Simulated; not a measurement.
# N_O in YScO3 (Pnma), charge 0, part 3 of 3

Aim: the structure, spin and electronic states of N_O in YScO3 (Pnma) with charge 0. The model is a cell of 40 host atoms with 1 O taken out and 1 N put in.

Plane-wave PAW DFT, PBEsol; relaxation and single points of a defect supercell.

So far. Step 3 (Levels and charges at this geometry): Under PBEsol at one point at (¼, ¼, ¼), the highest filled state is spin down, spread over 4 of 40 atoms, and the lowest empty one, 0.71 eV above it, is spin down, spread over 2 of 40 atoms.

### Step 4. Single point

Level of this step: plane-wave PAW DFT, PBEsol; single point of a neutral defect supercell on the structure relaxed with PBEsol; PAW set soft_1.

q0_M1.s4/input.yaml

```yaml
crystal:
  checkpoint: "../q0_M1.relax.run"
  host: checkpoint
basis:
  ecutwfc: 420
  xc_grid: 2
hamiltonian:
  xc: pbesol
  pseudopotentials: { kind: paw, paw: { folder: soft_1 }, xc_functional: pbe }
kpoints:
  mp_grid: { grid: [1, 1, 1], shift: [0.25, 0.25, 0.25] }
magnetization:
  spin_polarized: true
  initial_magnetization: 1
  spin_locking: { lock_magnetization: hard }
scf:
  occupations: { method: fixed }
  max_iter: 100
  eigensolver: { kind: davidson }
output:
  forces: true
  eigenvalues: true
  charged_corrections:
    epsilon: [4.84, 4.59, 4.85]
    static_epsilon: [22.17, 34.23, 25.6]
    defect_position: [0.468641, 0.161615, 0.781359]
checkpoint:
  write: "../q0_M1.s4.run"
  compress: false
  write_wavefunctions: false
  write_every: 100000
```

The run is started by

```bash
> dft run input.yaml --threads 4 --pin off --max-ram 15073MiB --backend cpu --events-out ev --progress --plain --runs-dir out
```

Numbers of over 12 decimals in the logs are rounded to 6 here.

The program printed:

```text
[...]
davidson cushion auto → on  (no smearing: the cushion is to keep the highest requested band from converging to the state above it; pin scf.eigensolver.cushion to override)
Crystal: 40 atoms, lattice volume = 482.210 Å³
Basis set: ecut = 420 eV, 9391 PW (Γ), exchange–correlation on 128×108×144 points (8 copies of the dense FFT grid, shifted against one another)
Bands: 200, of which v1, the nominal top of the filled ones, is band 160 counted from 1 (159 counted from 0)
Symmetry: 1 space group operations
[...]
k-points: 1
[...]
Starting moments: Σ|m| = 1 μB on 1 of 40 sites
[...]
iter 1 solved again at ethr=6.92e-3 eV; its pass at ethr=1.00e-1 eV (dr2=2.21e1 eV) is discarded
[...]
Fermi energy:    9.947009 (↑ 9.706437, ↓ 9.947009) eV
[...]
--- Forces (eV/Å), atoms counted from 1 ---
  atom   1  Y      0.00756548    -0.00205833     0.00942902
  atom   2  Y      0.00309811     0.00606170     0.01111394
  [... 1 atom left out ...]
  atom   4  Y      0.00010904     0.00384464     0.00966640
  [... 3 atoms left out ...]
  atom   8  Y     -0.00246934    -0.00002157     0.00182666
  atom   9  Sc    -0.00761061    -0.00152472     0.01018975
  [... 6 atoms left out ...]
  atom  16  Sc    -0.00364320     0.00764223     0.01027056
  atom  17  N      0.00471137    -0.00037583     0.00366844
  [... 1 atom left out ...]
  atom  19  O      0.00206514    -0.00385795    -0.01209340
  [... 1 atom left out ...]
  atom  21  O      0.00586147     0.00145858    -0.00897024
  [... 2 atoms left out ...]
  atom  24  O     -0.00409433    -0.00738165    -0.00343514
  atom  25  O     -0.00525204     0.00472629    -0.00291968
  [... 7 atoms left out ...]
  atom  33  O      0.00378581    -0.00424118    -0.00713822
  [... 7 atoms left out ...]
  max |Σ_I F_I| component: 2.74e-5 eV/Å
--- Band table (eV) ---
[...]
[key lines of the parts left out:]
SCF converged after 12 iterations
Magnetization: 1.0000 μB (160.0000 up, 159.0000 down)
Free energy (F): -60610.201366 eV
```

Run time: 26 s. Hardware: 4 threads of Arm Neoverse V2, shared host; peak memory 1.4 GiB; 94 s of CPU time.

The largest moments in the atoms' spheres: N17 0.60, O33 0.03, O31 0.03, O24 0.03, O30 0.02, O25 0.02 μB.

### Step 5. Single point

q0_M1.s5/input.yaml, as its differences from q0_M1.s4/input.yaml of step 4:

```diff
@@ -18,3 +18,3 @@
   max_iter: 100
-  eigensolver: { kind: davidson }
+  mixing: { algorithm: broyden }
 output:
@@ -27,3 +27,3 @@
 checkpoint:
-  write: "../q0_M1.s4.run"
+  write: "../q0_M1.s5.run"
   compress: false
```

The program printed:

```text
[...]
Warning: This run holds its total moment fixed (magnetization.spin_locking.lock_magnetization: hard) and mixes its density by anderson or broyden (scf.mixing.algorithm, typed or taken by auto). [...]
[...]
Crystal: 40 atoms, lattice volume = 482.210 Å³
Basis set: ecut = 420 eV, 9391 PW (Γ), exchange–correlation on 128×108×144 points (8 copies of the dense FFT grid, shifted against one another)
Bands: 200, of which v1, the nominal top of the filled ones, is band 160 counted from 1 (159 counted from 0)
Symmetry: 1 space group operations
[...]
k-points: 1
[...]
Starting moments: Σ|m| = 1 μB on 1 of 40 sites
[...]
SCF iter   1: F=—  HF=-60612.309540 eV  |F-HF|=—  |Δ(HF+E_count)|=         —  Δρ=3.69e-2 (↑2.64e-2 ↓3.69e-2)  dr2=2.25e1  dr2_m=3.89e-1  M=1.000 μB ∫|m|=1.187 μB  β_m=1.20  ethr=3.10e-3  ⟨swp⟩=3.5  Hψ=1313  notcnv=0  defer=62
[...]
Fermi energy:    9.947021 (↑ 9.706456, ↓ 9.947021) eV
[...]
--- Forces (eV/Å), atoms counted from 1 ---
  atom   1  Y      0.00755031    -0.00207105     0.00943652
  atom   2  Y      0.00309163     0.00607577     0.01113001
  [... 1 atom left out ...]
  atom   4  Y      0.00009775     0.00383617     0.00965654
  [... 3 atoms left out ...]
  atom   8  Y     -0.00244335    -0.00002192     0.00187420
  atom   9  Sc    -0.00763787    -0.00154233     0.01019148
  [... 6 atoms left out ...]
  atom  16  Sc    -0.00360661     0.00766039     0.01023243
  atom  17  N      0.00472138    -0.00038247     0.00363911
  [... 1 atom left out ...]
  atom  19  O      0.00206703    -0.00384910    -0.01209086
  [... 1 atom left out ...]
  atom  21  O      0.00586622     0.00144867    -0.00896373
  [... 2 atoms left out ...]
  atom  24  O     -0.00408119    -0.00739411    -0.00344584
  atom  25  O     -0.00524631     0.00471717    -0.00293189
  [... 7 atoms left out ...]
  atom  33  O      0.00377904    -0.00424758    -0.00712218
  [... 7 atoms left out ...]
  max |Σ_I F_I| component: 1.65e-5 eV/Å
--- Band table (eV) ---
[...]
[key lines of the parts left out:]
SCF converged after 16 iterations
Magnetization: 1.0000 μB (160.0000 up, 159.0000 down)
Free energy (F): -60610.201366 eV
```

It took 17 s on 4 threads; peak memory 1.3 GiB; 66 s of CPU time.

The largest moments in the atoms' spheres: N17 0.60, O33 0.03, O31 0.03, O24 0.03, O30 0.02, O25 0.02 μB.

### Step 6. A series in threads

q0_M1.s0/input.yaml, as its differences from q0_M1.s5/input.yaml of step 5:

```diff
@@ -18,3 +18,2 @@
   max_iter: 100
-  mixing: { algorithm: broyden }
 output:
@@ -27,3 +26,3 @@
 checkpoint:
-  write: "../q0_M1.s5.run"
+  write: "../q0_M1.s0.run"
   compress: false
```

Single points on the same structure, on Arm Neoverse V2, shared host:

| setting | threads | energy less the last (eV) | largest force (eV/Å) | SCF cycles | time | peak memory (GiB) |
| --- | --- | --- | --- | --- | --- | --- |
| 1 | 1 | 0.0000 | 0.014 | 12 | 58 s | 1.2 |
| 2 | 2 | 0.0000 | 0.014 | 12 | 29 s | 1.3 |
| 4 | 4 | 0.0000 | 0.014 | 12 | 15 s | 1.3 |
| 8 | 4 | 0.0000 | 0.014 | 12 | 15 s | 1.4 |

From the caveats of place-levels on the PBEsol run of this state at one point at (¼, ¼, ¼), each cut to its opening words:

- charge 0 (1 μB): its displacements don't fall off away from the defect: farther atoms stand 0.026 Å off the host's places

### Step 7. Outcome

```json
{"charge": "0", "total moment": "1.00 μB, locked in the input", "energy gained in the first finished relaxation of this state as set up": "0.35 eV, from the randomly displaced start", "largest displacement from the ideal sites": "0.08 Å", "neighbours of N17": "Sc 2.15, Sc 2.15, Y 2.27, Y 2.35, O 2.91, O 2.92, O 2.92, O 2.93 Å", "move of N17 off its site": "0.05 Å", "highest filled state at the first k-point": "spin down, spread over 4 of 40 atoms", "lowest empty state at the first k-point": "0.71 eV above it, spin down, spread over 2 of 40 atoms", "largest moment in an atom's sphere": "0.60 μB on N17", "largest contact hyperfine coupling": "12.0 MHz (45Sc, Sc14)"}
```

**Reading.** At charge 0 the cell relaxes by 0.35 eV from its start (a figure that depends in part on that start) in its first finished relaxation; after the last one (PBEsol) atoms stand up to 0.08 Å from the ideal sites; at the first k-point the highest filled state is spread over 4 of 40 atoms and the lowest empty one lies 0.71 eV above it. place-levels (PBEsol) holds charge 0 at 1 μB, and puts (0/−1) at 0.98 eV above the valence top, with a gap of 4.51 eV. The energy fell by 0.349 eV from the randomly displaced start; against the sites as typed, O37 ends farthest off, by 0.08 Å, once the mean shift is taken out. Keep in mind: one k-point off the zone centre stands for the whole zone; the images are only 7.8 Å apart; PBEsol makes the gap too small and tends to spread out bound carriers.

[Logs are printed without paths, hosts, clocks, repeated set-up lines and the standing remarks that a program may print on its own settings, such as how far it seeks lower states.]

[Hosts, paths, dates, database ids (printed as entryN), source tags and the programs' standing remarks are cut or masked in the printed files.]

[A defect's name tells the site on which it was built; relaxed atoms can leave that site.]

[For some hosts the program warned that the k-mesh of the response run may be too coarse for force constants and the static dielectric constant; such warnings are not shown here.]
